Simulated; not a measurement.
# V_Zn-H (+1) in a 54-atom cell of ZnS (F-43m), part 2 of 2

How does the lattice of ZnS (F-43m) respond to V_Zn-H at charge +1, and which states lie at the filling edge? The model is a cell of 54 host atoms with 1 Zn taken out and 1 H put in.

Plane-wave PAW DFT, r2SCAN; relaxation and single points of a defect supercell at fixed charge in a uniform background.

So far. Step 2 (Relaxing the atoms, r2SCAN): Neighbours of the added atoms: H54: S22 1.35, S24 2.92, S40 2.92 Å.

## (3) Single point on the relaxed structure

Level of this step: plane-wave PAW DFT, r2SCAN; single point of a charged defect supercell on the structure relaxed with r2SCAN; PAW set soft_1.

Defect states can disperse in a cell of this size, so the energy is taken again at a 2×2×2 shifted mesh, on the relaxed structure. This run also reports how far each state near the gap is spread, and the spin density at the nuclei.

The sampling is now a 2×2×2 shifted mesh.

qp1_M2.point/input.yaml reads:

```yaml
crystal:
  checkpoint: "../qp1_M2.relax.run"
  host: checkpoint
total_charge: 1
basis:
  ecutwfc: 500
  xc_grid: 2
hamiltonian:
  xc: r2scan
  pseudopotentials: { kind: paw, paw: { folder: soft_1 } }
kpoints:
  mp_grid: { grid: [2, 2, 2], shift: [0.5, 0.5, 0.5] }
magnetization:
  spin_polarized: true
  initial_magnetization: 2
  spin_locking: { lock_magnetization: hard }
scf:
  occupations: { method: fermi_dirac, width: 0.01 }
  max_iter: 100
output:
  forces: true
  eigenvalues: true
  charged_corrections:
    epsilon: 6.09
    static_epsilon: 9.21
    defect_position: [0.666667, 0.333333, 0.666667]
  eigenstates: { localisation: true }
  populations: true
  efg: {}
checkpoint:
  read: "../qp1_M2.relax.run"
  write: "../qp1_M2.point.run"
  compress: false
  write_wavefunctions: false
  write_every: 100000
```

The run is started by

```console
> dft run input.yaml --threads 4 --pin off --max-ram 15073MiB --backend cpu --events-out ev --progress --plain --runs-dir out
```

Numbers of over 12 decimals in the logs are rounded to 6 here.

Output:

```text
[...]
crystal.checkpoint: the structure is that of <dir>, a `relax` run, at its step 6: its result, under r2scan at a charge of 1 e; 54 atoms read, 0 with a starting moment; crystal.structure_sha256 for this input is
[...]
Crystal: 54 atoms, lattice volume = 1057.178 Å³
Basis set: ecut = 500 eV, 26813 PW (Γ), exchange–correlation on 180×180×180 points (8 copies of the dense FFT grid, shifted against one another)
Bands: 292, of which v1, the nominal top of the filled ones, is band 237 counted from 1 (236 counted from 0)
Symmetry: 1 space group operations
[...]
k-points: 4 of 8 (time reversal used)
[...]
Stability of the state it starts from, as read at its close in the collinear treatment: not read, because the mixer in use, unlike msr1, does not test its closes by its own steps (another_mixer); its run was given moments
Starting moments: Σ|m| = 2 μB on 54 of 54 sites; this step starts from the density that it was given
[...]
SCF iter  18: F=-110995.388268 eV  HF=-110995.388268 eV  |F-HF|=1.74e-8  |Δ(HF+E_count)|=   2.59e-9  Δρ=5.91e-7 (↑5.87e-7 ↓5.91e-7)  dr2=1.92e-8  dr2_τ=4.67e-11  dr2_m=1.60e-10  M=2.000 μB ∫|m|=2.240 μB  ethr=9.07e-12  ⟨swp⟩=3.0  Hψ=5969  notcnv=0
SCF 1 converged in 18 iterations: F = -110995.388268 eV  dr2 = 1.92e-8
[...]
this state was not tested for a lower state beside it, because the mixer in use, unlike msr1, does not test its closes by its own steps (another_mixer; see scf.mixing.algorithm and scf.lower_state_search)
SCF converged after 18 iterations
Magnetization: 2.0000 μB (238.0000 up, 236.0000 down)
Absolute magnetization: 2.2498 μB (∫|ρ↑−ρ↓|, with the PAW one-centre terms)
[...]
Per-site moments (μB) at R_I (Å): [(0.00563027, 0.959955), (0.064680, 0.959807), (0.00471807, 0.958412), [... 51 left out ...]
Free energy (F): -110995.388268 eV
[...]
Internal energy: -110995.380874 eV  (E = F + TS)
E sigma→0 (E₀):  -110995.384571 eV
Entropy (-TS):   -0.007394 eV (-0.137 meV/atom)
Fermi energy:    5.182253 (↑ 6.921400, ↓ 5.089006) eV
[...]
--- Forces (eV/Å), atoms counted from 1 ---
  atom   1  Zn    -0.00373448    -0.00365821    -0.00420351
  atom   2  S     -0.01278832    -0.05699881    -0.01222267
  [... 2 atoms left out ...]
  atom   5  Zn     0.03376197     0.02633376     0.09289112
  [... 3 atoms left out ...]
  atom   9  Zn     0.03421104     0.09168846     0.02606209
  [... 1 atom left out ...]
  atom  11  Zn    -0.03758656     0.01066431     0.01091616
  [... 10 atoms left out ...]
  atom  22  S     -0.02087640    -0.02137713    -0.02076645
  [... 1 atom left out ...]
  atom  24  S     -0.04872962    -0.04840037     0.03226033
  [... 3 atoms left out ...]
  atom  28  S     -0.04904278     0.03282445    -0.04950128
  [... 11 atoms left out ...]
  atom  40  S      0.03240475    -0.04893451    -0.04983202
  [... 2 atoms left out ...]
  atom  43  Zn     0.01113623     0.01123307    -0.03842691
  [... 8 atoms left out ...]
  atom  52  Zn     0.01065055    -0.03858689     0.01109779
  [... 1 atom left out ...]
  atom  54  H      0.01990194     0.01954247     0.02008530
  max |Σ_I F_I| component: 1.34e-3 eV/Å
--- PAW observables at the nuclei: V_zz in 10²¹ V/m², potentials from the cell's mean, atoms counted from 1 ---
  [... 8 lines on atoms farther from the defect left out ...]
  atom   5  Zn V_zz =    -1.267876   η = 0.8748   by run symmetry: allowed
            electrostatic potential = -3942.137510 V   contact ρ = 169878.817465 e/Å³   contact ρ_s (e/Å³): all electrons -0.425634, valence -0.418466
  [... 6 lines on atoms farther from the defect left out ...]
  atom   9  Zn V_zz =    -1.265978   η = 0.8687   by run symmetry: allowed
[...]
atom  11  Zn V_zz =    -2.171493   η = 0.2770   by run symmetry: allowed
[...]
atom  22  S  V_zz =   +11.140350   η = 0.0002   by run symmetry: allowed
[...]
atom  24  S  V_zz =    -2.149244   η = 0.5735   by run symmetry: allowed
[...]
atom  28  S  V_zz =    -2.153131   η = 0.5767   by run symmetry: allowed
[...]
atom  40  S  V_zz =    -2.152159   η = 0.5743   by run symmetry: allowed
[...]
atom  43  Zn V_zz =    -2.171841   η = 0.2792   by run symmetry: allowed
[...]
atom  52  Zn V_zz =    -2.169597   η = 0.2785   by run symmetry: allowed
[...]
atom  54  H  V_zz =    +1.971368   η = 0.0000   by run symmetry: allowed
[...]
--- Charged-cell corrections in eV (Makov–Payne, q = +1.000 e, ε = 6.090 of the electrons, 9.210 with the ions) ---
[...]
E_corr1          = +0.335193  (monopole, q²α_M/2εL)
  F Makov-Payne    = n/a  (the rows are of the electrons' constant alone; dft place-levels tells what screens the charge)
[...]
--- Band table (eV; the first three rows and the last of 8) ---
[...]
[... further k-points left out ...]
--- Löwdin populations: 54 sites ---
  site symbol       q [e]    m [muB]
     0     Zn     10.6699     0.0011
     1      S      7.0757     0.0980
  [... 2 atoms left out ...]
     4     Zn     10.6681     0.0010
  [... 3 atoms left out ...]
     8     Zn     10.6681     0.0010
  [... 1 atom left out ...]
    10     Zn     10.6677     0.0007
  [... 10 atoms left out ...]
    21      S      6.6313     0.0180
  [... 1 atom left out ...]
    23      S      6.9667     0.2963
  [... 3 atoms left out ...]
    27      S      6.9665     0.2970
  [... 11 atoms left out ...]
    39      S      6.9666     0.2966
  [... 2 atoms left out ...]
    42     Zn     10.6677     0.0007
  [... 8 atoms left out ...]
    51     Zn     10.6677     0.0007
  [... 1 atom left out ...]
    53      H      0.8389    -0.0026
  spilling = 0.010421 (of n_electrons = 474.000000)
```

It took 8.6 min on 4 threads of Arm Neoverse V2, shared host; peak memory 8 GiB.

Reading the cycles: dr2 is the Hartree energy of the density residual (eV), the measure of convergence; HF is the Harris–Foulkes estimate of the energy, which meets the free energy F at convergence.

Under r2SCAN at a 2×2×2 shifted mesh the largest force component on this structure is 0.09 eV/Å.

States next to the filling edge at the first k-point, on the run's own zero (eigenstates.tsv). The participation number counts the atoms that a state is spread over, of 54; bands count from 0.

```csv
spin,band,energy (eV),occupation,participation,largest share on,share
down,228,4.624,1.00,35.5,S18,0.07
down,229,4.624,1.00,35.5,S49,0.06
down,230,4.745,1.00,32.5,S24,0.06
down,231,4.810,1.00,43.8,S24,0.03
down,232,4.822,1.00,33.7,S12,0.06
down,233,4.822,1.00,33.7,S44,0.07
down,234,5.106,0.15,28.0,S24,0.10
down,235,5.106,0.15,28.0,S28,0.11
down,236,5.532,0.00,10.1,S24,0.23
down,237,5.532,0.00,10.0,S28,0.25
down,238,8.583,0.00,51.0,Zn3,0.03
up,232,4.707,1.00,28.8,S24,0.09
up,233,4.774,1.00,43.6,S47,0.04
up,234,4.896,1.00,26.4,S40,0.12
up,235,4.896,1.00,26.4,S28,0.11
up,236,5.276,1.00,33.6,S40,0.08
up,237,5.276,1.00,33.6,S28,0.07
up,238,8.560,0.00,51.3,Zn3,0.03
up,239,9.223,0.00,42.1,S22,0.05
up,240,9.475,0.00,37.1,Zn21,0.06
up,241,9.630,0.00,45.8,Zn33,0.04
up,242,9.630,0.00,46.0,Zn19,0.04
```

Löwdin populations of the atoms near the centre, and their excess over far atoms of the same element, which can also hold differences between inequivalent host sites (the log counts sites from 0):

```
atom  distance from the centre (Å)  electrons  excess
 H54                          1.13      0.839       -
 S40                          2.34      6.967  -0.130
 S24                          2.35      6.967  -0.130
 S28                          2.35      6.966  -0.130
 S22                          2.48      6.631  -0.465
Zn11                          3.77     10.668  -0.002
Zn43                          3.77     10.668  -0.002
Zn52                          3.77     10.668  -0.002
```

The largest moments in the atoms' spheres: S28 0.18, S40 0.18, S24 0.18, S16 0.06, S32 0.06, S2 0.06 μB.

Isotropic hyperfine couplings from the contact spin densities (Fermi contact term with core polarisation, no dipolar part), the largest:

```
atom  isotope  distance from the centre (Å)  contact spin density (e/Å³)  A (MHz)
 S28      33S                          2.35                        0.578     14.7
 S40      33S                          2.34                        0.577     14.7
 S24      33S                          2.35                        0.577     14.7
Zn35     67Zn                          3.79                       -0.426     -8.8
Zn50     67Zn                          3.79                       -0.426     -8.8
 Zn5     67Zn                          3.78                       -0.426     -8.8
 Zn9     67Zn                          3.78                       -0.425     -8.8
Zn37     67Zn                          3.78                       -0.425     -8.8
Zn25     67Zn                          3.79                       -0.425     -8.8
Zn52     67Zn                          3.77                       -0.347     -7.2
```

From the caveats of place-levels on the r2SCAN run of this state at a 2×2×2 shifted mesh, each cut to its opening words:

- charge +1 (2 μB): it parts from the run at its places by a charge that spreads by about 3.3 Å along one vector (1.6 Å or more is wide), by its potential at epsilon 6.09, taken [...]
- charge +1 (2 μB): its moments are held at its close (magnetization.spin_locking), by a field of 0.093 eV a Bohr magneton, and its energy and levels are of the state that this [...]
- charge +1 (2 μB): flagged: stability check not made

## (4) Summary of results

```json
{
 "charge": "+1",
 "total moment": "2.00 μB, locked in the input",
 "energy over the lowest state of this charge, uncorrected": "0.12 eV",
 "energy gained in the first finished relaxation of this state as set up": "0.92 eV, from the start as set up",
 "largest displacement from the places given at the start": "0.29 Å",
 "atoms nearest to the centre": "H 1.13, S 2.34, S 2.35, S 2.35, S 2.48, Zn 3.77, Zn 3.77, Zn 3.77, Zn 3.78, Zn 3.78, Zn 3.78, Zn 3.79, Zn 3.79, Zn 3.79 Å",
 "states at the filling edge": "filled in part",
 "largest moment in an atom's sphere": "0.18 μB on S28; 2 others come within a tenth of that"
}
```

At charge +1 the cell relaxes by 0.92 eV from its start (a figure that depends in part on that start) in its first finished relaxation; after the last one (r2SCAN) atoms stand up to 0.29 Å from the places given at the start. place-levels (r2SCAN) holds charge +1 at 0 μB (lowest) and 2 μB (0.14 eV over the lowest), and puts (+1/0) at 0.00 eV (with band filling) above the valence top, with a gap of 2.70 eV. Another run of this charge, with another spin or start, lies 0.12 eV lower under r2SCAN at a 2×2×2 shifted mesh, a margin that sampling or further relaxation can turn. The energy fell by 0.918 eV from the randomly displaced start; against the sites as typed, H54 ends farthest off, by 0.29 Å, once the mean shift is taken out. Under r2SCAN at a 2×2×2 shifted mesh, some levels at the filling edge are filled in part, under a smearing of 0.01 eV. Under r2SCAN the spin or a carrier reads as spread out; as far as it is, those hyperfine couplings shrink as the cell grows and aren't those of a centre alone. Keep in mind: r2SCAN makes the gap too small and tends to spread out bound carriers.

[Logs are printed without paths, hosts, clocks, repeated set-up lines and the standing remarks that a program may print on its own settings, such as how far it seeks lower states.]

[Hosts, paths, dates, database ids (printed as entryN), source tags and the programs' standing remarks are cut or masked in the printed files.]

[A defect's name tells the site on which it was built; relaxed atoms can leave that site.]

[For some hosts the program warned that the k-mesh of the response run may be too coarse for force constants and the static dielectric constant; such warnings are not shown here.]
